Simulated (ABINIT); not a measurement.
# In2S3 (R-3c): Bethe-Salpeter spectra with ABINIT, part 2 of 2

Aim: the absorption spectrum of In2S3 (R-3c) with electron-hole interaction, and what each part of the kernel does.

ABINIT 10.8.3; PBEsol and many-body steps on it, plane waves. Known limits of the many-body steps: not at the basis limit; mesh may overstate the screening; no spin-orbit coupling; coarse k mesh; bindings not settled in the k mesh.

So far. Step 4 (Self-energy, 2×2×2 mesh, 256 bands, screening to 119.7 …): The gap on the mesh goes from 0.62 eV to 1.59 eV, a correction of +0.97 eV. Step 5 (Excitons): The lowest state lies at 1.623 eV, 0.045 eV under the direct gap.

## Step 6: Triplet (no exchange term)

Level of this step: Bethe-Salpeter equation on PBEsol with a scissors shift, plane waves, norm-conserving pseudopotentials (ABINIT).

Contents of run.abi:

```
acell 3*1.0 Angstrom
rprim 
  3.280500000020 1.893997558088 5.856666666700
  -3.280500000020 1.893997558088 5.856666666700
  0.000000000000 -3.787995116177 5.856666666700
ntypat 2
znucl 49 16
natom 10
typat 1 1 1 1 2 2 2 2 2 2
xred 
  0.355000000000 0.355000000000 0.355000000000
  0.145000000000 0.145000000000 0.145000000000
  0.645000000000 0.645000000000 0.645000000000
  0.855000000000 0.855000000000 0.855000000000
  0.560000000000 0.940000000000 0.250000000000
  0.250000000000 0.560000000000 0.940000000000
  0.940000000000 0.250000000000 0.560000000000
  0.440000000000 0.060000000000 0.750000000000
  0.750000000000 0.440000000000 0.060000000000
  0.060000000000 0.750000000000 0.440000000000
pp_dirpath "pseudos"
pseudos "In.upf, S.upf"
ecut 33
ngkpt 2 2 2
nshiftk 1
shiftk 0 0 0
kptopt 1
chksymbreak 0
istwfk *1
occopt 1
irdwfk 1
optdriver 99
bs_calctype 1
mbpt_sciss 0.970 eV
bs_loband 47
nband 64
bs_exchange_term 0
bs_coulomb_term 11
bs_coupling 0
bs_algorithm 1
bs_freq_mesh 0 6 0.05 eV
zcut 0.15 eV
ecuteps 4
ecutwfn 16.5
inclvkb 2
irdscr 1
indata_prefix "in"
outdata_prefix "out"
tmpdata_prefix "tmp"
```

Launch:

```
$ OMP_NUM_THREADS=1 mpirun -n 8 abinit run.abi > log
```

Numbers of over 12 decimals in the logs are rounded to 6 here.

Log:

```text
.Version 10.8.3 of ABINIT. v10.8.2 released Aug 2026.

 Symmetries : space group R-3 c (#167); Bravais hR (rhombohedral)
[... echo of the input left out ...]
== DATASET  1 ==================================================================
-   mpi_nproc: 8, omp_nthreads: 1 (-1 if OMP is not activated)

--- !DatasetInfo
iteration_state: {dtset: 1, }
dimensions: {natom: 10, nkpt: 4, mband: 64, nsppol: 1, nspinor: 1, nspden: 1, mpw: 4736, }
cutoff_energies: {ecut:  16.5, pawecutdg:  -1.0, }
electrons: {nelect:   1.20000000E+02, charge:   0.00000000E+00, occopt:   1.00000000E+00, tsmear:   1.00000000E-02, }

 Exciton: Calculation of dielectric properties by solving the Bethe-Salpeter equation
 in frequency domain and reciprocal space on a transitions basis set.
 Based on a program developed by L. Reining, V. Olevano, F. Sottile,
 S. Albrecht, and G. Onida. Incorporated in ABINIT by M. Giantomassi.

.Using double precision arithmetic ; gwpc =  8

[... cell and pseudopotentials left out ...]
--------------------------------------------------------------------------------

 ==== K-mesh for the wavefunctions ====
 Number of points in the irreducible wedge :     4
[... list of points left out ...]
 Together with 12 symmetry operations and time-reversal symmetry
 yields     8 points in the full Brillouin Zone.

 ==== Q-mesh for the screening function ====
 Number of points in the irreducible wedge :     4
[... list of points left out ...]
 Together with 12 symmetry operations and time-reversal symmetry
 yields     8 points in the full Brillouin Zone.

 vcoul_init : cutoff-mode = AUXILIARY_FUNCTION
 q-points for optical limit:   1
     1)      0.000010    0.000020    0.000030
 setmesh: FFT mesh size selected  =    36x   36x   36
          total number of points  =        46656

[...]
q = (  1.761447  1.761447  1.761447) [r.l.u.]
 Number of electrons calculated from density =  119.5868; Expected =  120.0000
 average of density, n =  0.081164
 r_s =    1.4328
 omega_plasma =   27.4814 [eV]

. Writing resonant excitonic Hamiltonian on file out_BSR; file size=   0.00 [Gb].
 Direct diagonalization of the resonant excitonic Hamiltonian, Matrix size= 448
. Using LAPACK sequential version.
 Excitonic eigenvalues in eV up to n=   32
   1.58807   1.58811   1.68512   1.70092   1.70092   1.86691   1.86693   2.47317
   2.47325   3.16710   3.16741   3.17459   3.17468   3.22071   3.22358   3.22380
   3.24513   3.24543   3.28966   3.29294   3.29330   3.30581   3.30715   3.30730
   3.31240   3.31264   3.31404   3.31418   3.33426   3.38556   3.38559   3.47000

 First excitonic eigenvalue=    1.59 [eV]
 Last  excitonic eigenvalue=   10.13 [eV]

 GW  direct gap       1.67  0.00 [eV]
 EXC direct gap       1.59  0.00 [eV]
 EXC binding energy   0.08  0.00 [eV]

 Excitonic eigenvalues up to the GW energy gap [eV]
  1 (  1.59  0.00)
  2 (  1.59  0.00)

 Macroscopic dielectric function:
 omega [eV] <KS_RPA_nlf>  <GW_RPA_nlf>  <BSE>
   0.0000  33.4758   0.0000  17.6928   0.0000  18.9515   0.0000
   0.0500  33.5721   0.6913  17.7030   0.0632  18.9637   0.0758
   0.1000  33.8643   1.4170  17.7338   0.1270  19.0005   0.1524
[...]
0.4000  40.6890   9.8647  18.3792   0.5593  19.7763   0.6782
   0.4500  42.8164  13.2730  18.5732   0.6473  20.0109   0.7873

 Writing KS-RPA macroscopic dielectric function without local fields to file: out_RPA_NLF_MDF
 Writing GW-RPA macroscopic dielectric function without local fields to file: out_GW_NLF_MDF
 Writing EXC Macroscopic dielectric function to file: out_EXC_MDF

== END DATASET(S) ==============================================================
================================================================================

 -outvars: echo values of variables after computation  --------
           etotal      0.0000000000E+00
            nband          64
             nkpt           4
          spgroup         167
 [... the other variables as echoed above ...]

 Calculation completed.
```

The lowest triplet lies at 1.588 eV; without spin-orbit coupling triplets are dark, so no spectrum is read.

## Step 7: Beyond Tamm-Dancoff

Changes to run.abi since step 6:

```diff
@@ -36,5 +36,5 @@
 nband 64
-bs_exchange_term 0
+bs_exchange_term 1
 bs_coulomb_term 11
-bs_coupling 0
+bs_coupling 1
 bs_algorithm 1
```

Log:

```text
.Version 10.8.3 of ABINIT. v10.8.2 released Aug 2026.

 Symmetries : space group R-3 c (#167); Bravais hR (rhombohedral)
[... echo of the input left out ...]
== DATASET  1 ==================================================================
-   mpi_nproc: 8, omp_nthreads: 1 (-1 if OMP is not activated)

--- !DatasetInfo
iteration_state: {dtset: 1, }
dimensions: {natom: 10, nkpt: 4, mband: 64, nsppol: 1, nspinor: 1, nspden: 1, mpw: 4736, }
cutoff_energies: {ecut:  16.5, pawecutdg:  -1.0, }
electrons: {nelect:   1.20000000E+02, charge:   0.00000000E+00, occopt:   1.00000000E+00, tsmear:   1.00000000E-02, }

 Exciton: Calculation of dielectric properties by solving the Bethe-Salpeter equation
 in frequency domain and reciprocal space on a transitions basis set.
 Based on a program developed by L. Reining, V. Olevano, F. Sottile,
 S. Albrecht, and G. Onida. Incorporated in ABINIT by M. Giantomassi.

.Using double precision arithmetic ; gwpc =  8

[... cell and pseudopotentials left out ...]
--------------------------------------------------------------------------------

 ==== K-mesh for the wavefunctions ====
 Number of points in the irreducible wedge :     4
[... list of points left out ...]
 Together with 12 symmetry operations and time-reversal symmetry
 yields     8 points in the full Brillouin Zone.

 ==== Q-mesh for the screening function ====
 Number of points in the irreducible wedge :     4
[... list of points left out ...]
 Together with 12 symmetry operations and time-reversal symmetry
 yields     8 points in the full Brillouin Zone.

 vcoul_init : cutoff-mode = AUXILIARY_FUNCTION
 q-points for optical limit:   1
     1)      0.000010    0.000020    0.000030
 setmesh: FFT mesh size selected  =    36x   36x   36
          total number of points  =        46656

[...]
q = (  1.626000  0.000000  0.000000) [r.l.u.]
 q = (  0.000000  1.626000  0.000000) [r.l.u.]
 q = (  0.000000  0.000000  1.626000) [r.l.u.]
 q = (  0.986641 -0.986641  0.000000) [r.l.u.]
 q = (  0.569637  0.569637 -1.139275) [r.l.u.]
 q = (  1.761447  1.761447  1.761447) [r.l.u.]
 Number of electrons calculated from density =  119.5868; Expected =  120.0000
 average of density, n =  0.081164
 r_s =    1.4328
 omega_plasma =   27.4814 [eV]

. Writing resonant excitonic Hamiltonian on file out_BSR; file size=   0.00 [Gb].
. Writing coupling excitonic Hamiltonian on file out_BSC; file size=   0.00 [Gb].
. Direct diagonalization of the full excitonic Hamiltonian, Matrix size= 896
. Using LAPACK sequential version to solve FHv = ev with H positive definite.
 First excitonic eigenvalue:    1.62 [eV].
 Last  excitonic eigenvalue:   10.25 [eV].

 GW  direct gap       1.67  0.00 [eV]
 EXC direct gap       1.62  0.00 [eV]
 EXC binding energy   0.04  0.00 [eV]

 Excitonic eigenvalues up to the GW energy gap [eV]
449 (  1.62  0.00)
450 (  1.62  0.00)

 Macroscopic dielectric function:
 omega [eV] <KS_RPA_nlf>  <GW_RPA_nlf>  <BSE>
   0.0000  33.4758   0.0000  17.6928   0.0000  18.0536   0.0000
   0.0500  33.5721   0.6913  17.7030   0.0632  18.0647   0.0689
   0.1000  33.8643   1.4170  17.7338   0.1270  18.0982   0.1385
[...]
0.4000  40.6890   9.8647  18.3792   0.5593  18.8026   0.6133
   0.4500  42.8164  13.2730  18.5732   0.6473  19.0150   0.7110

 Writing KS-RPA macroscopic dielectric function without local fields to file: out_RPA_NLF_MDF
 Writing GW-RPA macroscopic dielectric function without local fields to file: out_GW_NLF_MDF
 Writing EXC Macroscopic dielectric function to file: out_EXC_MDF

== END DATASET(S) ==============================================================
================================================================================

 -outvars: echo values of variables after computation  --------
           etotal      0.0000000000E+00
            nband          64
             nkpt           4
          spgroup         167
 [... the other variables as echoed above ...]

 Calculation completed.
```

Numbers from this step:

- direct gap of the transition levels: 1.668 eV
- transitions in the window: 448
- lowest state: 1.62 eV
- binding of the lowest state below the direct gap: 0.04765 eV
- Coulomb term of one mesh cell: 0.08204 eV

The binding is 0.58 times the screened Coulomb term of one mesh cell (0.08 eV), so it is not shown settled.

The lowest state lies at 1.620 eV, 0.048 eV under the direct gap.

The ε₂ has structure finer than the step of the table below, so its rows give means over 0.2 eV, whole bins alone (the curve runs from 0 to 5.95 eV). Peaks (eV: height): BSE 1.70: 63.8, 2.50: 18.6, 4.35: 16.2; no electron-hole interaction 1.70: 62.8, 2.55: 17.4, 4.40: 15.4; Kohn-Sham, no shift 0.75: 63.1, 1.60: 17.0, 3.45: 15.4.

Mean over the three Cartesian directions of q; broadening 0.15 eV; transition window only. Limits: finite bands, cutoff and mesh; no spin-orbit coupling; coarse k mesh; exciton not shown settled in the k mesh. ε₂ against photon energy; means over each step:

```csv
photon energy (eV),BSE,no electron-hole interaction,"Kohn-Sham, no shift"
0.2,0.306,0.280,3.46
0.4,0.665,0.606,11.0
0.6,1.15,1.04,37.2
0.8,1.93,1.72,55.2
1.0,3.40,2.96,22.1
1.2,6.88,5.73,9.41
1.4,18.5,14.3,9.92
1.6,52.1,43.8,15.2
1.8,44.7,52.0,7.04
2.0,15.6,19.1,3.28
2.2,9.20,9.21,2.72
2.4,14.1,11.2,3.27
2.6,13.4,14.8,3.33
2.8,5.20,6.26,4.40
3.0,3.03,3.23,6.94
3.2,3.03,2.93,11.3
3.4,3.30,3.39,14.5
3.6,3.99,3.56,12.8
3.8,5.79,4.68,12.8
4.0,9.94,7.66,10.0
4.2,13.7,11.9,9.07
4.4,14.9,14.7,6.93
4.6,11.7,12.5,4.46
4.8,9.75,12.7,3.68
5.0,7.47,9.74,4.38
5.2,7.13,9.07,4.07
5.4,4.38,6.38,5.73
5.6,2.87,4.32,4.14
5.8,3.19,3.76,3.58
```

## Step 8: Model screening

Changes to run.abi since step 7:

```diff
@@ -34,9 +34,9 @@
 mbpt_sciss 0.970 eV
-bs_loband 47
-nband 64
+bs_loband 44
+nband 68
 bs_exchange_term 1
-bs_coulomb_term 11
-bs_coupling 1
-bs_algorithm 1
-bs_freq_mesh 0 6 0.05 eV
+bs_coulomb_term 21
+bs_coupling 0
+bs_algorithm 2
+bs_freq_mesh 0 8 0.05 eV
 zcut 0.15 eV
@@ -45,3 +45,6 @@
 inclvkb 2
-irdscr 1
+mdf_epsinf 41.39
+irdden 1
+bs_haydock_niter 300
+bs_haydock_tol -0.02 0
 indata_prefix "in"
```

Log:

```text
.Version 10.8.3 of ABINIT. v10.8.2 released Aug 2026.

 Symmetries : space group R-3 c (#167); Bravais hR (rhombohedral)
[... echo of the input left out ...]
== DATASET  1 ==================================================================
-   mpi_nproc: 8, omp_nthreads: 1 (-1 if OMP is not activated)

--- !DatasetInfo
iteration_state: {dtset: 1, }
dimensions: {natom: 10, nkpt: 4, mband: 68, nsppol: 1, nspinor: 1, nspden: 1, mpw: 4736, }
cutoff_energies: {ecut:  16.5, pawecutdg:  -1.0, }
[...]
0.0500  35.1613   0.6920  19.0672   0.0636  19.6171   0.0697
   0.1000  35.4538   1.4184  19.0981   0.1278  19.6510   0.1400
[...]
0.4000  42.2856   9.8704  19.7479   0.5629  20.3631   0.6197
   0.4500  44.4150  13.2795  19.9432   0.6513  20.5777   0.7182

== END DATASET(S) ==============================================================
================================================================================

 -outvars: echo values of variables after computation  --------
           etotal      0.0000000000E+00
            nband          68
             nkpt           4
          spgroup         167
 [... the other variables as echoed above ...]

 Calculation completed.
```

This step gave:

| Property | Result |
| --- | --- |
| direct gap of the transition levels | 1.668 eV |
| transitions in the window | 1088 |
| Coulomb term of one mesh cell | 0.08204 eV |

Mean over the three Cartesian directions of q; broadening 0.15 eV; transition window only. Limits: finite bands, cutoff and mesh; no spin-orbit coupling; coarse k mesh; exciton not shown settled in the k mesh. ε₂ against photon energy; read off at these points:

```csv
photon energy (eV),BSE,no electron-hole interaction,"Kohn-Sham, no shift"
0.00,0,0,0
0.20,0.307,0.280,3.31
0.40,0.666,0.605,10.3
0.60,1.15,1.04,36.0
0.75,1.69,1.51,63.1
0.80,1.92,1.71,60.0
1.00,3.35,2.91,20.4
1.20,6.64,5.54,8.97
1.40,17.2,13.3,9.33
1.60,55.2,44.0,17.1
1.70,64.3,62.8,11.4
1.80,45.2,55.1,6.60
2.00,14.6,17.7,3.20
2.20,8.71,8.81,2.68
2.40,13.6,10.6,3.45
2.50,18.2,15.8,3.20
2.60,13.5,16.2,3.29
2.80,4.96,5.91,4.47
3.00,3.01,3.18,6.95
3.20,3.12,2.90,11.6
3.40,3.24,3.53,15.0
3.45,3.12,3.37,15.6
3.60,3.72,3.54,12.4
3.80,5.37,4.66,13.6
4.00,9.42,7.76,10.1
4.20,13.9,12.2,9.38
4.35,16.5,14.6,8.81
4.40,16.1,15.5,7.56
4.60,12.4,12.1,6.34
4.80,11.7,13.5,6.32
5.00,8.94,9.85,7.38
5.20,9.13,9.61,9.05
5.40,5.97,6.96,13.8
5.60,5.33,6.54,12.0
5.80,5.43,6.24,10.2
6.00,7.25,7.63,8.87
6.20,9.29,9.52,7.03
6.40,12.2,14.1,5.81
6.60,11.4,11.9,5.16
6.80,8.98,9.91,4.61
7.00,7.82,8.68,2.60
7.20,6.25,6.75,1.95
7.40,5.53,5.74,1.76
7.60,5.78,5.24,1.45
7.80,3.98,4.21,1.12
```

## Step 9: The runs together

```csv
run,mesh,transitions,broadening (eV),direct gap (eV),lowest state (eV),binding (eV),mesh cell's term (eV),tallest peak (eV),height
excitons,2×2×2,1088,0.15,1.668,1.623,0.045,0.082,1.70,65.9
triplet (no exchange term),2×2×2,448,0.15,1.668,1.588,0.080,0.082,-,-
beyond Tamm-Dancoff,2×2×2,448,0.15,1.668,1.620,0.048,0.082,1.70,63.8
model screening,2×2×2,1088,0.15,1.668,-,-,0.082,1.70,64.3
```

## Step 10: Outcome

```yaml
excitons: lowest state 1.623 eV (not settled in the k mesh)
triplet_no_exchange_term: lowest state 1.588 eV (not settled in the k mesh)
beyond_tamm_dancoff: lowest state 1.620 eV (not settled in the k mesh)
model_screening: tallest peak 1.7 eV
```

What this shows: On the 2×2×2 mesh the lowest exciton lies at 1.623 eV, 0.045 eV below the direct gap; one cell of the mesh carries a screened Coulomb term of 0.08 eV by a cubic estimate, rough for this lattice, so this binding is not shown settled. Triplet (no exchange term), against «excitons (2×2×2)»: the lowest state moves by −0.035 eV (keys changed: bs_loband, nband, bs_exchange_term and bs_freq_mesh). Triplets are dark. Beyond Tamm-Dancoff, against «excitons (2×2×2)»: the lowest state stays within 0.01 eV (keys changed: bs_loband, nband, bs_coupling and bs_freq_mesh). Model screening, against «excitons (2×2×2)»: the tallest peak stays (keys changed: bs_coulomb_term, bs_algorithm, irdscr, mdf_epsinf, irdden, bs_haydock_niter and bs_haydock_tol). For «beyond Tamm-Dancoff» the program prints the energy to 0.01 eV alone, so further digits and smaller shifts mean nothing. A rigid shift treats all transitions alike. In the G0W0 table the openings from the upper filled bands to the empty bands at the same k run from +0.76 to +0.98 eV (median +0.79), where the shift is +0.97 eV, so peaks stand off by such differences. Lines within a few meV of each other can be one level split by numerical noise, or distinct levels. Screening is static and electronic alone, and only transitions inside the band window count. The 2×2×2 mesh is coarse for this cell, which bears on the long-range parts of exchange and screening. The many-body steps are scalar-relativistic: spin-orbit coupling is not in them.

[Paths, hosts, dates, memory and timing lines, banners, echoed tables and standing remarks are left out of the program output.]

[Logs are printed without paths, hosts, clocks, repeated set-up lines and the standing remarks that a program may print on its own settings, such as how far it seeks lower states.]

[Runs of the session that timed out or met a known fault of the program may be left out.]

[Hosts, paths, dates, database ids (printed as entryN), source tags and the programs' standing remarks are cut or masked in the printed files.]

[G0W0 gaps are taken among the corrected bands and points alone; a level outside them can change the order at an edge.]

[Where the unnamed code stands beside ABINIT at settings called matched, ABINIT's density can come from a denser mesh and the files from another edition; pairs whose starting gaps differed by over 0.03 eV were left out, so agreement reads better than it is.]
